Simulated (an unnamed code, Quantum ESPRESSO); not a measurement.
## Er: heat capacity C_V against temperature, fitted and tested on a withheld row

System: Er, 2 Er in the cell, space group P6_3/mmc. Cell as run: a = 3.530, b = 3.530, c = 5.502 Å, angles 90.0, 90.0, 120.0°, 2 atoms.

Method: DFT PBE, scalar-relativistic, plane waves, PseudoDojo norm-conserving, 4f in core pseudopotentials (Quantum ESPRESSO 7.5). Settings shared by all rows: cutoff 44 Ry, 12×12×8 k-mesh, Marzari-Vanderbilt occupations, smearing width 0.02 Ry, 3×3×2 q-mesh, acoustic sum rule “crystal”, DOS mesh 15×15×8. The files freeze the 4f shell of Er into the core, so its moment is left out. λ is 0.64 by Gaussian broadening on the dense mesh and 0.65 by the unnamed code's sums without a broadening; neither is converged in the meshes. These are harmonic frequencies at zero temperature: anharmonic shifts and linewidths and thermal expansion are left out. Spin-orbit coupling is left out, which can matter for the heavy elements here. The 4f electrons are frozen in the core as for a trivalent ion, so their moments and any magnetic order are left out. The relaxation ran at 44 Ry, under the 56 Ry recommended for these files; the stress of so short a basis can leave the cell about one per cent too small. The cutoff lies under the value recommended for these files.

Harmonic thermodynamic functions per atom, summed over the density of states scaled to three modes an atom; melting is ignored.

Results; the value marked ? is withheld:

| temperature (K) | heat capacity C_V (J/mol-atom/K) |
| --- | --- |
| 0 | 0.00 |
| 50 | 16.10 |
| 100 | 22.15 |
| 200 | ? |
| 300 | 24.61 |
| 400 | 24.75 |
| 500 | 24.82 |
| 600 | 24.86 |
| 700 | 24.88 |
| 800 | 24.90 |
| 900 | 24.91 |
| 1000 | 24.91 |

Choose a law, fit it, and give the withheld heat capacity C_V (temperature = 200 K).

**Law.** At high temperature the harmonic heat capacity approaches 3R as C_V = 3R (1 − Θ²/20T² + b/T⁴), a parabola in 1/T², with Θ the second-moment Debye temperature. Only rows above 0.85 × 3R are used. In symbols, C_V = c0 + c1 w + c2 w², w = 10⁴/T², with heat capacity C_V in J/mol-atom/K.

**Fit.** Least squares on 9 rows gives c0 = 24.9439, c1 = -3.0564 and c2 = 0.26255.

| temperature (K) | w | computed | fit | computed − fit |
| --- | --- | --- | --- | --- |
| 100 | 1 | 22.15 | 22.150 | 0.000 |
| 300 | 0.11111 | 24.61 | 24.608 | 0.002 |
| 400 | 0.0625 | 24.75 | 24.754 | -0.004 |
| 500 | 0.04 | 24.82 | 24.822 | -0.002 |
| 600 | 0.027778 | 24.86 | 24.859 | 0.001 |
| 700 | 0.020408 | 24.88 | 24.882 | -0.002 |
| 800 | 0.015625 | 24.90 | 24.896 | 0.004 |
| 900 | 0.012346 | 24.91 | 24.906 | 0.004 |
| 1000 | 0.01 | 24.91 | 24.913 | -0.003 |

The intercept, 24.94, stands against 3R = 24.94 J/(mol K). From the linear term, Θ = √(−20 × 10⁴ c1 / c0) = 157 K.

**Prediction.** At temperature = 200 K, w = 0.25, so the law predicts 24.196 J/mol-atom/K. The computed value is 24.20 J/mol-atom/K, within one unit of its last digit of the prediction. The row lies between fitted rows, so this is an interpolation. The miss is of the size of the rounding of the printed values.

Wall times in the study that this comes from, which may hold more runs than are used here (PBE, Er, 2 atoms, k-mesh 12×12×8, cutoff 44 Ry, q-mesh 3×3×2), on shared hosts:

| program | run | hardware | wall time |
| --- | --- | --- | --- |
| Quantum ESPRESSO's ph.x | phonons by linear response | 8 MPI ranks of Intel Xeon at 2.70GHz | 31 min |
| Quantum ESPRESSO's matdyn.x | phonon density of states, Eliashberg function | 1 thread of Intel Xeon at 2.70GHz | 15 s |

Each time is that of one step. Some steps read the files of earlier runs, which need not all be listed here.

[Hosts, paths, dates, database ids (printed as entryN), source tags and the programs' standing remarks are cut or masked in the printed files.]
